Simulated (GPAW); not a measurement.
# CdS (Greenockite): changed settings of a GW run in GPAW

What do changed inputs do to GW on CdS (Greenockite)?

Program: GPAW 26.7.0. Level of theory: PBE and many-body steps on it, plane waves. Results are calculated unless marked as measured.

The database entry behind the starting cell differs from later determinations by our own check (about 0.35 % long), so it need not match the best structure at ambient conditions.

## (1) The structure

Symmetry: P6_3mc, No. 186, hexagonal system. The conventional cell has a = 4.150 Å, b = 4.150 Å, c = 6.737 Å, α = 90.00°, β = 90.00°, γ = 120.00°. Nearest to Cd lie 4 S at 2.53 to 2.54 Å. S has 4 Cd at 2.53 to 2.54 Å nearest. Farther neighbours and most contacts between anions are not listed.

Structure file:

```xyz
4
Lattice="4.1500 0.0000 0.0000 -2.0750 3.5940 0.0000 0.0000 0.0000 6.7370" Properties=species:S:1:pos:R:3 pbc="T T T"
Cd    0.0000    2.3960    0.0000
Cd    2.0750    1.1980    3.3685
S     0.0000    2.3960    2.5264
S     2.0750    1.1980    5.8949
```

The cell and positions come from the Crystallography Open Database and are kept as given unless a step says otherwise.

## (2) Base

This step: GPAW 26.7.0; G0W0 on PBE, plane waves, PAW.

G0W0 replaces the xc potential by the self-energy, built once from these orbitals. Only a window of levels is corrected, while the sums run over the empty bands that the input names.

Contents of run.py:

```python
import json
import numpy as np
from gpaw.mpi import world
from gpaw.response.g0w0 import G0W0

gw = G0W0('full.gpw',
    filename='gw',
    kpts=[0],
    bands=(16, 20),
    ecut=60,
    nbands=106,
    integrate_gamma='WS',
    ppa=True)
gw.calculate()
res = {mode: {k: v for k, v in r.items() if k != 'sigma_eskwn'}
       for mode, r in gw.all_results.items()}

if world.rank == 0:
    with open('result.json', 'w') as f:
        json.dump(res, f, default=lambda x: x.tolist())
```

The run is started by

```bash
$ mpirun -n 8 gpaw python run.py
```

Numbers of over 12 decimals in the logs are rounded to 6 here.

The log of the run:

```text
Using integrator: PointIntegrator
FrequencyGridDescriptor(from 0.000+0.000j to 0.000+27.211j eV, 2 points)
Nonperiodic BCs:  [False False False]
Using integrator: PointIntegrator
FrequencyGridDescriptor(from 0.000+0.000j to 0.000+27.211j eV, 2 points)
Nonperiodic BCs:  [False False False]
  ___  _ _ _
 |   || | | |
 | | || | | |
 |__ ||_____|
 |___|

BZ k-points: Symmetries present (total): 6

  [... matrices ...]
36 k-points: 3 x 3 x 4 Monkhorst-Pack grid + [0.000000,0.000000,1/8]
10 k-points in the irreducible part of the Brillouin zone
       k-points in crystal coordinates                weights
   0:     0.00000000    0.00000000    0.00000000          1/36
   1:     0.00000000    0.00000000    0.25000000          2/36
   2:     0.00000000    0.00000000    0.50000000          1/36
   3:     0.33333333    0.00000000   -0.25000000          6/36
   4:     0.33333333    0.00000000    0.00000000          6/36
   5:     0.33333333    0.00000000    0.25000000          6/36
   6:     0.33333333    0.00000000    0.50000000          6/36
   7:     0.33333333    0.33333333    0.00000000          2/36
   8:     0.33333333    0.33333333    0.25000000          4/36
   9:     0.33333333    0.33333333    0.50000000          2/36

Distributing spins, k-points and bands (1 x 1 x 4) over 8 processes
Number of blocks: 1

Quasi particle states:
k-points (IBZ indices): [0]
Band range: (16, 20)
  [... matrices ...]
Computational parameters:
Plane wave cut-off: 60 eV
Number of bands: 106
Coulomb cutoff: None
Broadening: 0.1 eV

fxc modes: GW
Kernel: RPA
Using Godby-Needs plasmon-pole approximation:
  Fitting energy: i*E0, E0 = 1.000 Hartree
Summing all q:

Calculating screened Coulomb potential
No Coulomb truncation
FrequencyGridDescriptor(from 0.000+0.000j to 0.000+27.211j eV, 2 points)
Removing empty qpoint cache files...

Calculating chi0 body with:
    Ground state adapter containing:
    Number of spins: 1
    Number of kpoints: 36
    Number of irreducible kpoints: 10
    Number of completely occupied states: 18
    Number of partially occupied states: 18
    Occupied states memory: 4.239349 M / cpu

    Linear response parametrization:
    q_c: [0.0, 0.0, 0.0]
    Number of frequency points: 2
    Planewave cutoff: 60.0
    Number of bands: 106
    Number of planewaves: 111
    Broadening (eta): 1e-06
    comm.size: 8
    kncomm.size: 8
    blockcomm.size: 1

    Memory estimate of potentially large arrays:
        chi0_wGG: 0.376007 M / cpu
Integrating chi0 body.

Symmetries of q_c:
    Direct symmetries (Uq -> q): 6
    Indirect symmetries (TUq -> q): 6
In total 12 allowed symmetries.

  [... matrices ...]
10 groups of equivalent kpoints. 72.222222% reduction.

Integral kind: response function
Integrating chi0 head and wings.

Symmetries of q_c:
    Direct symmetries (Uq -> q): 6
    Indirect symmetries (TUq -> q): 6
In total 12 allowed symmetries.

  [... matrices ...]
10 groups of equivalent kpoints. 72.222222% reduction.

Integral kind: response function wings

Calculating chi0 body with:
    Ground state adapter containing:
    Number of spins: 1
    Number of kpoints: 36
    Number of irreducible kpoints: 10
    Number of completely occupied states: 18
    Number of partially occupied states: 18
    Occupied states memory: 4.239349 M / cpu

[... the further q-points ...]

Results:
f:      Occupation numbers
eps:     KS-eigenvalues [eV]
vxc:     KS vxc [eV]
exx:     Exact exchange [eV]
sigma:   Self-energies [eV]
dsigma:  Self-energy derivatives
Z:       Renormalization factors
qp:      QP-energies [eV]

k-point 0 (0): (0.000, 0.000, 0.000)                GW
band       f     eps     vxc     exx   sigma  dsigma       Z      qp
                                                                   GW
  16   1.000   3.465 -18.082 -21.074   2.587  -0.272   0.786   3.146
  17   1.000   3.465 -18.082 -21.074   2.587  -0.272   0.786   3.146
  18   0.000   4.642 -12.428  -8.561  -3.201  -0.227   0.815   5.186
  19   0.000   6.238 -12.420  -7.969  -3.577  -0.230   0.813   6.949
```

The job ended after 19 s (8 MPI ranks of Intel Xeon 6975P-C (Granite Rapids), shared host; peak memory 2.5 GiB; 2.5 min of CPU time).

Numbers from this step:

```yaml
g0w0_gap_on_the_points_computed: 2.039 eV
least_direct_g0w0_gap_on_the_computed_points: 2.039 eV
z_at_the_valence_top: 0.7865
z_at_the_conduction_bottom: 0.8152
starting_gap_on_the_mesh: 1.178 eV
k_of_the_valence_top: 0, 0, 0
k_of_the_conduction_bottom: 0, 0, 0
```

The gap on the mesh goes from 1.18 eV to 2.04 eV, a correction of +0.86 eV.

## (3) Fewer bands

Edit run.py of step 2 so:

```diff
@@ -9,4 +9,4 @@
     bands=(16, 20),
-    ecut=60,
-    nbands=106,
+    ecut=80,
+    nbands=28,
     integrate_gamma='WS',
```

The run is started by

```bash
$ mpirun -n 8 gpaw python run.py
```

The log of the run:

```text
Using integrator: PointIntegrator
FrequencyGridDescriptor(from 0.000+0.000j to 0.000+27.211j eV, 2 points)
Nonperiodic BCs:  [False False False]
Using integrator: PointIntegrator
FrequencyGridDescriptor(from 0.000+0.000j to 0.000+27.211j eV, 2 points)
Nonperiodic BCs:  [False False False]
  ___  _ _ _
 |   || | | |
 | | || | | |
 |__ ||_____|
 |___|

BZ k-points: Symmetries present (total): 6

  [... matrices ...]
36 k-points: 3 x 3 x 4 Monkhorst-Pack grid + [0.000000,0.000000,1/8]
10 k-points in the irreducible part of the Brillouin zone
       k-points in crystal coordinates                weights
   0:     0.00000000    0.00000000    0.00000000          1/36
   1:     0.00000000    0.00000000    0.25000000          2/36
   2:     0.00000000    0.00000000    0.50000000          1/36
[...]
8:     0.33333333    0.33333333    0.25000000          4/36
   9:     0.33333333    0.33333333    0.50000000          2/36

Distributing spins, k-points and bands (1 x 1 x 4) over 8 processes
Number of blocks: 1

Quasi particle states:
k-points (IBZ indices): [0]
Band range: (16, 20)
  [... matrices ...]
Computational parameters:
Plane wave cut-off: 80 eV
Number of bands: 28
Coulomb cutoff: None
Broadening: 0.1 eV

fxc modes: GW
Kernel: RPA
Using Godby-Needs plasmon-pole approximation:
  Fitting energy: i*E0, E0 = 1.000 Hartree
Summing all q:

Calculating screened Coulomb potential
No Coulomb truncation
FrequencyGridDescriptor(from 0.000+0.000j to 0.000+27.211j eV, 2 points)
Removing empty qpoint cache files...

Calculating chi0 body with:
    Ground state adapter containing:
    Number of spins: 1
    Number of kpoints: 36
    Number of irreducible kpoints: 10
    Number of completely occupied states: 18
    Number of partially occupied states: 18
    Occupied states memory: 4.239349 M / cpu

    Linear response parametrization:
    q_c: [0.0, 0.0, 0.0]
    Number of frequency points: 2
    Planewave cutoff: 80.0
    Number of bands: 28
    Number of planewaves: 147
    Broadening (eta): 1e-06
    comm.size: 8
    kncomm.size: 8
    blockcomm.size: 1

    Memory estimate of potentially large arrays:
        chi0_wGG: 0.659454 M / cpu
Integrating chi0 body.

Symmetries of q_c:
    Direct symmetries (Uq -> q): 6
    Indirect symmetries (TUq -> q): 6
In total 12 allowed symmetries.

  [... matrices ...]
10 groups of equivalent kpoints. 72.222222% reduction.

Integral kind: response function
Integrating chi0 head and wings.

Symmetries of q_c:
    Direct symmetries (Uq -> q): 6
    Indirect symmetries (TUq -> q): 6
In total 12 allowed symmetries.

  [... matrices ...]
10 groups of equivalent kpoints. 72.222222% reduction.

Integral kind: response function wings

Calculating chi0 body with:
    Ground state adapter containing:
    Number of spins: 1
    Number of kpoints: 36
    Number of irreducible kpoints: 10
    Number of completely occupied states: 18
    Number of partially occupied states: 18
    Occupied states memory: 4.239349 M / cpu

[... the further q-points ...]

Results:
f:      Occupation numbers
eps:     KS-eigenvalues [eV]
vxc:     KS vxc [eV]
exx:     Exact exchange [eV]
sigma:   Self-energies [eV]
dsigma:  Self-energy derivatives
Z:       Renormalization factors
qp:      QP-energies [eV]

k-point 0 (0): (0.000, 0.000, 0.000)                GW
band       f     eps     vxc     exx   sigma  dsigma       Z      qp
                                                                   GW
  16   1.000   3.465 -18.082 -21.074   3.353  -0.281   0.781   3.747
  17   1.000   3.465 -18.082 -21.074   3.353  -0.281   0.781   3.747
  18   0.000   4.642 -12.428  -8.561  -2.104  -0.222   0.818   6.084
  19   0.000   6.238 -12.420  -7.969  -2.316  -0.222   0.818   7.986
```

Elapsed: 13 s, on 8 MPI ranks; peak memory 2.8 GiB.

This step gave:

| Property | Result |
| --- | --- |
| G0W0 gap on the points computed | 2.338 eV |
| least direct G0W0 gap on the computed points | 2.338 eV |
| Z at the valence top | 0.7808 |
| Z at the conduction bottom | 0.8181 |
| starting gap on the mesh | 1.178 eV |
| k of the valence top | 0, 0, 0 |
| k of the conduction bottom | 0, 0, 0 |

## (4) Point outside the list

Edit run.py of step 3 so:

```diff
@@ -7,6 +7,6 @@
     filename='gw',
-    kpts=[0],
+    kpts=[15],
     bands=(16, 20),
     ecut=80,
-    nbands=28,
+    nbands=163,
     integrate_gamma='WS',
```

The run is started by

```bash
$ mpirun -n 8 gpaw python run.py
```

The log of the run:

```text
Using integrator: PointIntegrator
FrequencyGridDescriptor(from 0.000+0.000j to 0.000+27.211j eV, 2 points)
Nonperiodic BCs:  [False False False]
Using integrator: PointIntegrator
FrequencyGridDescriptor(from 0.000+0.000j to 0.000+27.211j eV, 2 points)
Nonperiodic BCs:  [False False False]
  ___  _ _ _
 |   || | | |
 | | || | | |
 |__ ||_____|
 |___|

--- the script ended with ---
IndexError: index 15 is out of bounds for axis 0 with size 10
```

The job ended after 13 s (8 MPI ranks; peak memory 1.2 GiB).

The run stopped with an error after 13 s.

The program's words: IndexError: index 15 is out of bounds for axis 0 with size 10

The fault put into this input: point outside the list.

## (5) Side by side

Times are wall times on 8 MPI ranks of Intel Xeon 6975P-C (Granite Rapids), shared host, good to a factor of about two.

| run | mesh | bands | screening cutoff (eV) | DFT gap (eV) | gap on the mesh (eV) | direct (eV) | time |
| --- | --- | --- | --- | --- | --- | --- | --- |
| base | 3×3×4 | 106 | 60 | 1.178 | 2.039 | 2.039 | 19 s |
| fewer bands | 3×3×4 | 28 | 80 | 1.178 | 2.338 | 2.338 | 13 s |

## (6) Outcome

* base: 2.039 eV
* fewer bands: 2.338 eV
* known limits: not at the basis limit; no spin-orbit coupling; coarse k mesh

**Reading.** Fewer bands: +0.298 eV against base (keys changed: ecut_chi and nbands; the shift is their joint effect). Bands and cutoff are finite, so the gap is not at the basis limit. The miss can reach some tenths of an eV and take either sign; the mesh is an error of its own. These stock PAW sets were not made for GW. In the G0W0 runs levels were corrected at 1 k point alone, so a gap called «on the mesh» is the least over those, and an edge elsewhere would be missed. The 3×3×4 mesh is coarse for this cell, which bears on the long-range parts of exchange and screening. The many-body steps are scalar-relativistic: spin-orbit coupling is not in them.

[Paths, hosts, dates, memory and timing lines, banners, echoed tables and standing remarks are left out of the program output.]

[Logs are printed without paths, hosts, clocks, repeated set-up lines and the standing remarks that a program may print on its own settings, such as how far it seeks lower states.]

[Runs of the session that timed out or met a known fault of the program may be left out.]

[Hosts, paths, dates, database ids (printed as entryN), source tags and the programs' standing remarks are cut or masked in the printed files.]
